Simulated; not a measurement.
**BaTe: converging an optical spectrum**

Aim: the cheapest settings that give the static response of BaTe within 1 % of the best run.

Method: DFT, PBE, plane-wave PAW, default files, scalar-relativistic, independent-particle optical response without local fields.

The database entry behind the starting cell differs from later determinations by our own check (about 2.5 % short), so it need not match the best structure at ambient conditions.

In doubt: the program warns that the response may not be converged on this k-mesh (in some of the runs), which bears on dielectric and field responses.

### Step 1. The starting structure

It takes space group Fm-3m (No. 225, cubic). The conventional cell has a = 6.820 Å, b = 6.820 Å, c = 6.820 Å, α = 90.00°, β = 90.00°, γ = 90.00°. Ba has 6 Te at 3.41 Å nearest. Nearest to Te lie 6 Ba at 3.41 Å. Farther neighbours and most contacts between anions are not listed.

### Step 2. Ground state and bands

First the ground state: is it a metal or has it a gap?

input.yaml reads:

```yaml
crystal:
  lattice:
    - [0.0, 3.41, 3.41]
    - [3.41, 0.0, 3.41]
    - [3.41, 3.41, 0.0]
  atoms:
    - { symbol: Ba, position: [0.0, 0.0, 0.0] }
    - { symbol: Te, position: [0.5, 0.5, 0.5] }
kpoints:
  mp_grid: { grid: [6, 6, 6] }
  band_path:
    path:
      - [[0.0, 0.0, 0.0], [0.5, 0.0, 0.5], [0.5, 0.25, 0.75], [0.375, 0.375, 0.75], [0.0, 0.0, 0.0], [0.5, 0.5, 0.5], [0.625, 0.25, 0.625], [0.5, 0.25, 0.75], [0.5, 0.5, 0.5], [0.375, 0.375, 0.75]]
      - [[0.625, 0.25, 0.625], [0.5, 0.0, 0.5]]
    npoints: 5
scf:
  occupations: { method: fermi_dirac, width: 0.05 }
  n_extra_bands: 6
hamiltonian:
  xc: pbe
  pseudopotentials: { kind: paw }
output:
  forces: true
  stress: true
  populations: true
  write_bands: true
```

Run with:

```
dft run input.yaml --threads 4 --pin off --max-ram 8192MiB --backend cpu --events-out ev --progress --plain --runs-dir out
```

Log:

```text
[...]
Crystal: 2 atoms, lattice volume = 79.304 Å³
Basis set: ecut = 420 eV, 1471 PW (Γ), exchange–correlation on 72×72×72 points (8 copies of the dense FFT grid, shifted against one another)
Bands: 19, of which v1, the nominal top of the filled ones, is band 13 counted from 1 (12 counted from 0)
[...]
Space group: Fm-3m (ITA 225), of the structure as read, at distance tolerance 4.3e-5 Å
k-points: 16 of 216
[...]
preconditioner: auto → none  [insulator: Δε(μ)=1.403 eV  Ē_g=11.965 eV  σ=0.050 eV  W_gap=1.00  n_scr=14 (ndim 8)  ℏωp=15.6 eV  f_vac=0.005  D(μ)=0.00/eV (n_scr^D=0)  ε∞_Penn≈2.7]
[...]
SCF 1 converged in 6 iterations: F = -12933.041879 eV  dr2 = 2.53e-11
[...]
SCF converged after 6 iterations
Free energy (F): -12933.041879 eV
[...]
Fermi energy:    7.947800 eV
[...]
```

Wall time 0.98 s (4 threads of Arm Neoverse V2, shared host); peak memory 0.42 GiB; 3.2 s of CPU time.

There is a gap, 1.43 eV on the path, so no carriers' term is needed. The cell is left with a pressure of 3.8 GPa, as it stands unrelaxed at this level.

### Step 3. Spectrum

With the density converged, the vertical transitions are summed over the zone.

input.yaml, the sections that differ from step 2:

```yaml
kpoints:
  mp_grid: { grid: [6, 6, 6] }
scf:
  occupations: { method: fixed }
output:
  optics:
    e_range: [0, 15]
    de: 0.05
    sigma: 0.15
    nscf_kmesh: { grid: [8, 8, 8] }
    bands: { spectra_wanted_up_to: 15 }
# crystal, hamiltonian: as in step 2
```

Log:

```text
[...]
Crystal: 2 atoms, lattice volume = 79.304 Å³
Basis set: ecut = 420 eV, 1471 PW (Γ)
Bands: 17, of which v1, the nominal top of the filled ones, is band 13 counted from 1 (12 counted from 0)
[...]
k-points: 16 of 216
[...]
SCF 1 converged in 7 iterations: F = -12933.041885 eV  dr2 = 8.56e-13
[...]
SCF converged after 7 iterations
Free energy (F): -12933.041885 eV
[...]
Fermi energy:    7.232026 eV
[...]
(head of the table of spectra)
# eps_inf(xx yy zz) = 6.987364 6.987364 6.987364
# eps_inf_bands = all
# eps_inf_summed_bands(xx yy zz) = 6.935413 6.935413 6.935413
# eps_inf_completed(xx yy zz) = 6.987364 6.987364 6.987364
# k_sum = mesh_cells
# eps2_relative_error = 0.0013
# eps_inf_relative_error = 0.0038
# f_sum_n_eff(xx yy zz) = 17.651455 17.651455 17.651455 of n_electrons = 26.000000
# f_sum_n_eff_momentum_only(xx yy zz) = 13.684850 13.684850 13.684850
# n_bands = 41
# n_bands_set_by = photon_energy
# valid_up_to_ev = 19.359045
# evaluated_top_ev = 57.450000
# all_electron_strengths = true
# band_completion = completed
# lanczos_steps = 7
# wanted_up_to_ev = 15.000000
# change_inside_cells = 0.0002 (estimated)
```

It took 8.9 s on 4 threads; peak memory 0.77 GiB.

Table of Im ε, any direction by photon energy; read off at these points:

```
photon energy (eV)  Im ε, any direction
              1.00                    0
              1.50              0.00579
              2.00                 2.54
              2.50                 3.70
              3.00                 4.56
              3.50                 4.84
              4.00                 6.93
              4.50                 7.98
              5.00                 9.28
              5.15                 9.40
              5.50                 8.58
              6.00                 8.38
              6.50                 6.83
              7.00                 4.88
              7.50                 2.62
              8.00                 1.80
              8.50                 1.93
              9.00                 1.49
              9.50                 1.17
             10.00                0.643
             10.50                0.432
             11.00                0.912
             11.20                 1.59
             11.50                0.964
             12.00                0.749
             12.50                 1.14
             13.00                0.842
             13.50                 1.07
             14.00                 1.03
             14.50                 1.25
             15.00                 1.19
```

### Step 4. K-mesh of the sum at mesh points

A plain sum over mesh points converges slowly, because sharp features of the joint density of states are sampled at few places.

input.yaml: that of step 3 with these lines changed.

```diff
@@ -20,3 +20,4 @@
     sigma: 0.15
-    nscf_kmesh: { grid: [8, 8, 8] }
+    nscf_kmesh: { grid: [4, 4, 4] }
+    kdotp_interpolation: "off"
     bands: { spectra_wanted_up_to: 15 }
```

The other runs of the series differ from it in this setting alone.

```
k-mesh of the sum at mesh points  electronic dielectric constant ε∞, mean over x, y and z (by symmetry where fewer were run)  against the last (%)  curve against the last (%)   time  memory (GiB)
                           4×4×4                                                                                       7.864                +12.56                        54.3  1.8 s           0.4
                           5×5×5                                                                                       7.353                 +5.24                        43.3  2.1 s           0.4
                           6×6×6                                                                                       7.149                 +2.33                        23.9  2.4 s          0.41
                           8×8×8                                                                                       7.021                 +0.49                        17.8  3.3 s          0.46
                        11×11×11                                                                                        6.99                 +0.04                         9.9  5.3 s          0.53
                        15×15×15                                                                                       6.987                 +0.00                         0.0   10 s          0.73
```

The curve's departure is the area between Im ε of a run and of the last, over the area under the last, as far as both reach. Times are for 4 threads of Arm Neoverse V2, shared host.

The Im ε has structure finer than the step of the table below, so its rows give means over 0.5 eV, whole bins alone (the curve runs from 0 to 15 eV). Peaks (eV: height): 4×4×4 1.75: 8.58, 2.30: 10.2, 3.50: 15.8, 4.40: 22.4, 5.30: 13.0, 6.05: 12.0, 8.35: 3.03; 8×8×8 2.30: 4.84, 3.05: 5.22, 3.85: 8.18, 4.35: 8.91, 4.80: 11.8, 5.30: 12.1, 6.10: 9.82; 15×15×15 4.00: 7.88, 4.50: 10.0, 5.20: 10.4.

The runs together. Table of Im ε by photon energy; means over each step:

```
photon energy (eV)  4×4×4  8×8×8  15×15×15
               1.0      0      0         0
               1.5   2.00  0.299     0.106
               2.0   4.14   2.01      2.31
               2.5   4.02   4.13      3.67
               3.0   2.09   4.05      4.52
               3.5   10.7   5.22      4.91
               4.0   4.38   6.58      6.72
               4.5   11.6   7.98      8.30
               5.0   5.21   8.96      9.15
               5.5   7.55   9.43      8.52
               6.0   8.66   8.17      8.30
               6.5   9.56   6.70      7.04
               7.0   4.61   5.16      4.92
               7.5   2.86   2.80      2.82
               8.0   1.40   1.81      1.97
               8.5   1.57   2.18      1.95
               9.0   1.70   1.49      1.56
               9.5   1.16   1.08      1.16
              10.0  0.641  0.689     0.656
              10.5  0.528  0.437     0.420
              11.0  0.918  0.953     0.958
              11.5   1.39   1.03      1.03
              12.0  0.698  0.780     0.791
              12.5  0.997   1.12      1.07
              13.0  0.616  0.888     0.872
              13.5   1.12  0.990      1.08
              14.0   1.23   1.16      1.08
              14.5   1.34   1.19      1.24
```

From 8×8×8 on, the result stays within 1 % of the last run, at 32 % of its time. The curve still moves by 10 % between the last two runs.

### Step 5. K-mesh with k·p interpolation

Interpolation inside the mesh's cells should converge on much coarser meshes.

input.yaml: that of step 4 with these lines changed.

```diff
@@ -21,3 +21,2 @@
     nscf_kmesh: { grid: [4, 4, 4] }
-    kdotp_interpolation: "off"
     bands: { spectra_wanted_up_to: 15 }
```

The other runs of the series differ from it in this setting alone.

```
k-mesh with k·p interpolation  electronic dielectric constant ε∞, mean over x, y and z (by symmetry where fewer were run)  against the last (%)  main peak (eV)  curve against the last (%)   time  memory (GiB)
                        4×4×4                                                                                       6.989                 +0.02            5.07                         0.4    3 s          0.61
                        6×6×6                                                                                       6.988                 +0.01            5.14                         0.0  5.1 s          0.67
                        8×8×8                                                                                       6.987                 +0.01            5.15                         0.1  8.9 s          0.77
                     12×12×12                                                                                       6.987                 +0.00            5.14                         0.0   14 s           1.1
```

Times are for 4 threads of Arm Neoverse V2, shared host.

The runs together. Im ε against photon energy; read off at these points:

```
photon energy (eV)    4×4×4    8×8×8  12×12×12
              1.00        0        0         0
              1.50  0.00549  0.00579   0.00563
              2.00     2.54     2.54      2.54
              2.50     3.70     3.70      3.70
              3.00     4.56     4.56      4.56
              3.50     4.85     4.84      4.84
              4.00     6.88     6.93      6.94
              4.50     7.92     7.98      7.96
              5.00     9.36     9.28      9.28
              5.15     9.38     9.40      9.39
              5.50     8.59     8.58      8.59
              6.00     8.39     8.38      8.38
              6.50     6.79     6.83      6.81
              7.00     4.91     4.88      4.89
              7.50     2.62     2.62      2.63
              8.00     1.80     1.80      1.79
              8.50     1.95     1.93      1.94
              9.00     1.49     1.49      1.49
              9.50     1.16     1.17      1.17
             10.00    0.647    0.643     0.644
             10.50    0.422    0.432     0.432
             11.00    0.911    0.912     0.911
             11.20     1.59     1.59      1.59
             11.50    0.966    0.964     0.964
             12.00    0.750    0.749     0.749
             12.50     1.13     1.14      1.14
             13.00    0.843    0.842     0.841
             13.50     1.08     1.07      1.07
             14.00     1.03     1.03      1.03
             14.50     1.26     1.25      1.25
             15.00     1.19     1.19      1.19
```

Even the cheapest run, 4×4×4, lies within 1 % of the last. The whole curve is within 5 % from 4×4×4 on.

### Step 6. Number of bands

Each empty band adds transitions at higher energy and a little to the static response.

input.yaml: that of step 5 with these lines changed.

```diff
@@ -20,3 +20,3 @@
     sigma: 0.15
-    nscf_kmesh: { grid: [4, 4, 4] }
-    bands: { spectra_wanted_up_to: 15 }
+    nscf_kmesh: { grid: [8, 8, 8] }
+    bands: { spectra_wanted_up_to: 6 }
```

The other runs of the series differ from it in this setting alone.

```
number of bands  ε∞ from the summed bands alone  against the last (%)  main peak (eV)   time  memory (GiB)
       24 bands                           6.711                 -3.88            5.14  6.7 s          0.63
       31 bands                           6.886                 -1.37            5.15  7.8 s          0.71
       41 bands                           6.935                 -0.67            5.15  8.9 s          0.77
       60 bands                           6.964                 -0.26            5.15   12 s          0.86
       93 bands                           6.982                 +0.00            5.15   18 s           1.1
```

Times are for 4 threads of Arm Neoverse V2, shared host.

The runs together. The Im ε by photon energy; read off at these points:

```
photon energy (eV)  24 bands  41 bands  93 bands
             1.250         0         0         0
             1.500   0.00581   0.00579   0.00574
             1.750     0.668     0.665     0.664
             2.000      2.55      2.54      2.54
             2.250      3.31      3.31      3.31
             2.500      3.70      3.70      3.70
             2.750      4.06      4.06      4.06
             3.000      4.56      4.56      4.56
             3.250      4.52      4.53      4.53
             3.500      4.84      4.84      4.84
             3.750      5.95      5.96      5.95
             4.000      6.93      6.93      6.93
             4.250      7.48      7.48      7.48
             4.500      7.98      7.98      7.98
             4.750      8.57      8.57      8.57
             5.000      9.28      9.28      9.27
             5.150      9.41      9.40      9.40
             5.250      9.36      9.36      9.36
             5.500      8.58      8.58      8.58
             5.750      8.57      8.58      8.58
             6.000      8.38      8.38      8.38
             6.250      7.58      7.59      7.59
```

From 41 bands on, the result stays within 1 % of the last run, at 50 % of its time. With the program's estimate for the higher bands added, the runs give 6.985 to 6.988, so the estimate removes most of this error.

### Step 7. Basis size

The basis has to describe filled and empty states alike.

input.yaml: that of step 6 with these lines changed.

```diff
@@ -15,2 +15,4 @@
   pseudopotentials: { kind: paw }
+basis:
+  ecutwfc: 230.0
 output:
@@ -21,2 +23,2 @@
     nscf_kmesh: { grid: [8, 8, 8] }
-    bands: { spectra_wanted_up_to: 6 }
+    bands: { spectra_wanted_up_to: 15 }
```

The other runs of the series differ from it in this setting alone.

```
basis size  electronic dielectric constant ε∞, mean over x, y and z (by symmetry where fewer were run)  against the last (%)  main peak (eV)  curve against the last (%)   time  memory (GiB)
    230 eV                                                                                       6.953                 -0.50            5.19                         5.6  5.7 s           0.7
    290 eV                                                                                       6.986                 -0.02            5.15                         0.9  6.8 s          0.73
    360 eV                                                                                       6.987                 -0.01            5.15                         0.0  7.8 s          0.75
    420 eV                                                                                       6.987                 -0.01            5.15                         0.0  8.9 s          0.77
    520 eV                                                                                       6.988                 -0.00            5.15                         0.0   10 s          0.82
    670 eV                                                                                       6.988                 +0.00            5.15                         0.0   13 s          0.92
```

Times are for 4 threads of Arm Neoverse V2, shared host.

Even the cheapest run, 230 eV, lies within 1 % of the last. The whole curve is within 5 % from 290 eV on.

### Step 8. K-mesh of the static perturbation run

This series holds local fields and the functional's kernel, unlike the sums above. Perturbation theory needs no empty bands, but the field response converges with the mesh more slowly than the energy.

input.yaml, the sections that differ from step 7:

```yaml
kpoints:
  mp_grid: { grid: [3, 3, 3] }
dielectric:
  field_mesh: kpoints
# crystal, scf, hamiltonian: as in step 7
# basis: removed
# output: removed
```

The other runs of the series differ from it in this setting alone.

```
k-mesh of the static perturbation run  electronic dielectric constant ε∞, mean over x, y and z (by symmetry where fewer were run)  against the last (%)   time  memory (GiB)
                                3×3×3                                                                                       5.697                -10.63  1.2 s          0.45
                                4×4×4                                                                                       6.061                 -4.91    2 s          0.47
                                6×6×6                                                                                       6.313                 -0.96  3.8 s          0.54
                                8×8×8                                                                                       6.374                 +0.00  6.9 s          0.66
```

Times are for 4 threads of Arm Neoverse V2, shared host.

From 6×6×6 on, the result stays within 1 % of the last run, at 54 % of its time.

### Step 9. What came out

```json
{
  "k-mesh of the sum at mesh points": "8×8×8 (7.021, 3.3 s)",
  "k-mesh with k·p interpolation": "4×4×4 (6.989, 3 s)",
  "number of bands": "41 bands (6.935, 8.9 s)",
  "basis size": "230 eV (6.953, 5.7 s)",
  "k-mesh of the static perturbation run": "6×6×6 (6.313, 3.8 s)"
}
```

In words: Settings that hold the static response within 1 %: k-mesh of the sum at mesh points: 8×8×8; k-mesh of the static perturbation run: 6×6×6; number of bands (summed bands alone): 41 bands; basis size: 230 eV; k-mesh with k·p interpolation: 4×4×4. The static response is most sensitive to the k-mesh of the sum at mesh points, where the cheapest run is off by 12.6 %. For the whole curve within 5 %: k-mesh with k·p interpolation: 4×4×4; basis size: 290 eV. Converging each setting alone doesn't prove that they hold together. Convergence concerns the numerics only. In the base spectrum excitons and phonon-assisted transitions are missing, and so are local fields; PBE gaps are as a rule too small, which pulls the onset down and ε∞ up. In the base run ε includes the program's bounded estimate of what the bands above those summed add. Spin-orbit coupling is left out although heavy atoms are present.

[Logs are printed without paths, hosts, clocks, repeated set-up lines and the standing remarks that a program may print on its own settings, such as how far it seeks lower states.]

[Hosts, paths, dates, database ids (printed as entryN), source tags and the programs' standing remarks are cut or masked in the printed files.]
